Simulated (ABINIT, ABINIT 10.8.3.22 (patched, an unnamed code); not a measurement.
# A GW chain in ABINIT: LiBr (Fm-3m)

How does a plane-wave GW calculation on LiBr (Fm-3m) run from the first input to the gap?

Main program and level: ABINIT 10.8.3.22 (patched build); PBE and many-body steps on it, plane waves.

Most raw output is cut from this account.

### Step 1. Starting point

The structure is cubic, space group Fm-3m (No. 225). The conventional cell has a = 5.501 Å, b = 5.501 Å, c = 5.501 Å, α = 90.00°, β = 90.00°, γ = 90.00°. Nearest to Li lie 6 Br at 2.75 Å. Nearest to Br lie 6 Li at 2.75 Å. Farther neighbours and most contacts between anions are not listed.

The cell and positions come from the Crystallography Open Database and are kept as given unless a step says otherwise.

### Step 2. Ground state

This step: ABINIT 10.8.3.22 (patched build); DFT, PBE, plane waves, norm-conserving pseudopotentials.

The ground-state density comes first.

run.abi reads:

```
acell 3*1.0 Angstrom
rprim 
  0.000000000000 2.750650000000 2.750650000000
  2.750650000000 0.000000000000 2.750650000000
  2.750650000000 2.750650000000 0.000000000000
ntypat 2
znucl 3 35
natom 2
typat 1 2
xred 
  0.000000000000 0.000000000000 0.000000000000
  0.500000000000 0.500000000000 0.500000000000
pp_dirpath "pseudos"
pseudos "Li.upf, Br.upf"
ecut 33
ngkpt 6 6 6
nshiftk 1
shiftk 0 0 0
kptopt 1
chksymbreak 0
nband 10
occopt 1
tolvrs 1e-10
nstep 60
prtwf 0
optforces 0
optstress 0
indata_prefix "in"
outdata_prefix "out"
tmpdata_prefix "tmp"
```

Launch:

```console
abinit run.abi > log
```

The job ended after 14 s (1 MPI rank of Arm Neoverse V1, shared host; peak memory 0.07 GiB).

This step gave:

```yaml
total_energy: -627.2511 eV
gap: 4.938 eV
k_of_the_valence_top: 0, 0, 0
k_of_the_conduction_bottom: 0, 0, 0
least_direct_gap: 4.938 eV
```

The gap is direct, at Γ.

### Step 3. Bands along the symmetry lines

Levels along a band path, at the cheap level, show where the edges lie and whether the meshes to come will hold them.

run.abi reads:

```
acell 3*1.0 Angstrom
rprim 
  0.000000000000 2.750650000000 2.750650000000
  2.750650000000 0.000000000000 2.750650000000
  2.750650000000 2.750650000000 0.000000000000
ntypat 2
znucl 3 35
natom 2
typat 1 2
xred 
  0.000000000000 0.000000000000 0.000000000000
  0.500000000000 0.500000000000 0.500000000000
pp_dirpath "pseudos"
pseudos "Li.upf, Br.upf"
ecut 33
iscf -2
irdden 1
kptopt 0
nkpt 50
kpt 
  0.00000000 0.00000000 0.00000000
  0.06250000 0.00000000 0.06250000
  0.12500000 0.00000000 0.12500000
  0.18750000 0.00000000 0.18750000
  0.25000000 0.00000000 0.25000000
  0.31250000 0.00000000 0.31250000
  0.37500000 0.00000000 0.37500000
  0.43750000 0.00000000 0.43750000
  0.50000000 0.00000000 0.50000000
  0.51562500 0.03125000 0.51562500
  0.53125000 0.06250000 0.53125000
  0.54687500 0.09375000 0.54687500
  0.56250000 0.12500000 0.56250000
  0.57812500 0.15625000 0.57812500
  0.59375000 0.18750000 0.59375000
  0.60937500 0.21875000 0.60937500
  0.62500000 0.25000000 0.62500000
  0.37500000 0.37500000 0.75000000
  0.32812500 0.32812500 0.65625000
  0.28125000 0.28125000 0.56250000
  0.23437500 0.23437500 0.46875000
  0.18750000 0.18750000 0.37500000
  0.14062500 0.14062500 0.28125000
  0.09375000 0.09375000 0.18750000
  0.04687500 0.04687500 0.09375000
  0.00000000 0.00000000 0.00000000
  0.06250000 0.06250000 0.06250000
  0.12500000 0.12500000 0.12500000
  0.18750000 0.18750000 0.18750000
  0.25000000 0.25000000 0.25000000
  0.31250000 0.31250000 0.31250000
  0.37500000 0.37500000 0.37500000
  0.43750000 0.43750000 0.43750000
  0.50000000 0.50000000 0.50000000
  0.50000000 0.46875000 0.53125000
  0.50000000 0.43750000 0.56250000
  0.50000000 0.40625000 0.59375000
  0.50000000 0.37500000 0.62500000
  0.50000000 0.34375000 0.65625000
  0.50000000 0.31250000 0.68750000
  0.50000000 0.28125000 0.71875000
  0.50000000 0.25000000 0.75000000
  0.50000000 0.21875000 0.71875000
  0.50000000 0.18750000 0.68750000
  0.50000000 0.15625000 0.65625000
  0.50000000 0.12500000 0.62500000
  0.50000000 0.09375000 0.59375000
  0.50000000 0.06250000 0.56250000
  0.50000000 0.03125000 0.53125000
  0.50000000 0.00000000 0.50000000
istwfk *1
nband 12
nbdbuf 2
tolwfr 1e-08
nstep 40
prtwf 0
prtvol 0
indata_prefix "in"
outdata_prefix "out"
tmpdata_prefix "tmp"
```

Launch:

```console
abinit run.abi > log
```

The job ended after 21 s (1 MPI rank; peak memory 0.08 GiB).

Numbers from this step:

```yaml
gap: 4.933 eV
k_of_the_valence_top: 0.0938, 0.0938, 0.1875
k_of_the_conduction_bottom: 0, 0, 0
least_direct_gap: 4.938 eV
```

The gap is 4.933 eV, −0.005 eV from the run before at this level.

The electronic bands at the labelled points (eV, zero at the top of the highest filled band; v1 is the highest filled band, c1 the lowest empty one):

```
    point      v4     v3     v2     v1    c1     c2     c3     c4
        Γ  -13.44   0.00   0.00   0.00  4.93  10.51  10.51  10.51
  halfway  -13.13  -1.59  -0.62  -0.62  7.16   8.25   8.36  11.05
        X  -12.78  -2.88  -1.14  -1.14  6.24   7.12  11.61  12.43
  halfway  -12.78  -2.78  -1.38  -1.07  6.42   7.54  11.30  11.59
        U  -12.80  -2.49  -1.85  -0.86  6.64   8.73  10.30  10.57
jump to K  -12.80  -2.49  -1.85  -0.86  6.64   8.73  10.30  10.57
  halfway  -13.12  -1.81  -0.90  -0.09  6.72   8.86   8.96   9.34
        Γ  -13.44   0.00   0.00   0.00  4.93  10.51  10.51  10.51
  halfway  -13.21  -1.68  -0.14  -0.14  5.97   9.20   9.20   9.74
        L  -12.97  -2.88  -0.27  -0.27  5.62   8.11   8.11  11.75
  halfway  -12.88  -2.60  -1.34  -0.61  7.06   7.88   9.22  10.67
        W  -12.78  -2.14  -2.14  -1.14  8.01   8.57   9.45   9.45
  halfway  -12.78  -2.68  -1.47  -1.14  6.76   7.83  10.60  10.98
        X  -12.78  -2.88  -1.14  -1.14  6.24   7.12  11.61  12.43
```

### Step 4. Empty states on the mesh, 4×4×4 mesh, 141 bands

The sums over transitions need many empty states on a uniform mesh; this step solves for them.

run.abi reads:

```
acell 3*1.0 Angstrom
rprim 
  0.000000000000 2.750650000000 2.750650000000
  2.750650000000 0.000000000000 2.750650000000
  2.750650000000 2.750650000000 0.000000000000
ntypat 2
znucl 3 35
natom 2
typat 1 2
xred 
  0.000000000000 0.000000000000 0.000000000000
  0.500000000000 0.500000000000 0.500000000000
pp_dirpath "pseudos"
pseudos "Li.upf, Br.upf"
ecut 33
ngkpt 4 4 4
nshiftk 1
shiftk 0 0 0
kptopt 1
chksymbreak 0
iscf -2
irdden 1
istwfk *1
nband 141
nbdbuf 12
tolwfr 1e-09
nstep 60
prtvol 0
indata_prefix "in"
outdata_prefix "out"
tmpdata_prefix "tmp"
```

Launch:

```console
abinit run.abi > log
```

It took 2.2 min on 1 MPI rank; peak memory 0.1 GiB.

This step gave:

```yaml
gap: 4.938 eV
k_of_the_valence_top: 0, 0, 0
k_of_the_conduction_bottom: 0, 0, 0
least_direct_gap: 4.938 eV
k_points_computed: 8
lowest_point_of_the_top_converged_band_above_the_valence_top: 112.4290 eV
```

On this mesh the gap is 4.938 eV.

### Step 5. Screening, 4×4×4 mesh, 129 bands, screening to 217.7 eV

The RPA dielectric matrix is built and inverted for each q.

This step: RPA screening on PBE, plane waves, norm-conserving pseudopotentials.

run.abi, as its differences from that of step 4:

```diff
@@ -20,10 +20,11 @@
 chksymbreak 0
-iscf -2
-irdden 1
 istwfk *1
-nband 141
-nbdbuf 12
-tolwfr 1e-09
-nstep 60
-prtvol 0
+occopt 1
+irdwfk 1
+optdriver 3
+nband 129
+ecuteps 8
+inclvkb 2
+awtr 1
+symchi 1
 indata_prefix "in"
```

Launch:

```console
abinit run.abi > log
```

Run time: 2 min. Hardware: 1 MPI rank; peak memory 0.54 GiB.

This step gave:

```yaml
eps_infinity_with_local_fields_on_this_mesh_along_the_program_s_q_direction: 3.321
the_same_without_local_fields: 3.933
plasma_frequency: 18.20 eV
plane_waves_in_the_screening_matrix: 307
```

Local fields lower ε∞ by 16 %. On a Γ-centred mesh this coarse the value itself is usually too large, while a short band sum pulls it down.

### Step 6. Self-energy, 4×4×4 mesh, 129 bands, screening to 217.7 eV

The self-energy is evaluated for the states that the input lists, and the levels follow from it, in one-shot runs by the linearised quasiparticle equation.

This step: G0W0 on PBE, plane waves, norm-conserving pseudopotentials.

run.abi, as its differences from that of step 5:

```diff
@@ -23,8 +23,15 @@
 irdwfk 1
-optdriver 3
+optdriver 4
 nband 129
+gwcalctyp 0
+ecutsigx 33
+symsigma 1
+nkptgw 1
+kptgw 
+  0.0000000000 0.0000000000 0.0000000000
+bdgw 
+  3 9
 ecuteps 8
-inclvkb 2
-awtr 1
-symchi 1
+irdscr 1
+ppmodel 1
 indata_prefix "in"
```

Launch:

```console
abinit run.abi > log
```

It took 40 s on 1 MPI rank; peak memory 0.58 GiB.

Numbers from this step:

| Item | Value |
| --- | --- |
| G0W0 gap on the points computed | 7.076 eV |
| starting gap on the mesh | 4.938 eV |
| k of the valence top | 0, 0, 0 |
| k of the conduction bottom | 0, 0, 0 |
| Z at the valence top | 0.806 |
| Z at the conduction bottom | 0.84 |
| least direct G0W0 gap on the computed points | 7.076 eV |

The gap on the mesh goes from 4.94 eV to 7.08 eV, a correction of +2.14 eV.

Limits: finite bands, cutoff and mesh; no spin-orbit coupling; coarse k mesh. v1 is the top filled band, c1 the lowest empty one. Levels before and after the correction, in eV, zero at the valence-band top of each column:

```csv
,conduction bottom,valence top
Kohn-Sham,4.94,0.00
G0W0,7.08,0.00
```

|  | level | energy (eV) |
| --- | --- | --- |
| Kohn-Sham | Γ v3-v1 | 0.000 |
| Kohn-Sham | Γ c1 | 4.938 |
| Kohn-Sham | Γ c2-c4 | 10.519 |
| G0W0 | Γ v3-v1 | 0.000 |
| G0W0 | Γ c1 | 7.076 |
| G0W0 | Γ c2-c4 | 12.811 |

### Step 7. Where the time went

Times are wall times on 1 MPI rank of Arm Neoverse V1, shared host, good to a factor of about two.

```csv
step,time,share,memory (GiB)
ground state,14 s,4 %,0.07
bands along the symmetry lines,21 s,6 %,0.08
empty states on the mesh,2.2 min,40 %,0.1
screening,2 min,37 %,0.54
self-energy,40 s,12 %,0.58
```

### Step 8. Summary of results

| Quantity | Value |
| --- | --- |
| PBE gap | 4.93 eV, indirect (only 5 meV under the direct gap) |
| G0W0 gap on the mesh | 7.08 eV |
| GW settings | 4×4×4 mesh, 129 bands, screening to 217.7 eV, Godby-Needs plasmon pole |
| known limits | not at the basis limit; no spin-orbit coupling; coarse k mesh |

In words: G0W0 moves the gap on the mesh from 4.94 eV to 7.08 eV (+2.14 eV), with Z of 0.81 and 0.84 at the edges. Local fields lower the RPA ε∞ on this mesh from 3.93 to 3.32; a Γ-centred mesh this coarse tends to raise both, most where the direct gap is narrow, while a short band sum lowers them. Only 1 of the mesh's irreducible points was corrected, so a valley elsewhere could overtake. Bands and cutoff are finite, so the gap is not at the basis limit. The miss can reach some tenths of an eV and take either sign; the mesh is an error of its own. In the G0W0 run levels were corrected at 1 k point alone, so a gap called «on the mesh» is the least over those, and an edge elsewhere would be missed. The 4×4×4 mesh is coarse for this cell, which bears on the long-range parts of exchange and screening. The many-body steps are scalar-relativistic: spin-orbit coupling is not in them.

[Paths, hosts, dates, memory and timing lines, banners, echoed tables and standing remarks are left out of the program output.]

[Logs are printed without paths, hosts, clocks, repeated set-up lines and the standing remarks that a program may print on its own settings, such as how far it seeks lower states.]

[Runs of the session that timed out or met a known fault of the program may be left out.]

[Hosts, paths, dates, database ids (printed as entryN), source tags and the programs' standing remarks are cut or masked in the printed files.]

[G0W0 gaps are taken among the corrected bands and points alone; a level outside them can change the order at an edge.]

[Where the unnamed code stands beside ABINIT at settings called matched, ABINIT's density can come from a denser mesh and the files from another edition; pairs whose starting gaps differed by over 0.03 eV were left out, so agreement reads better than it is.]
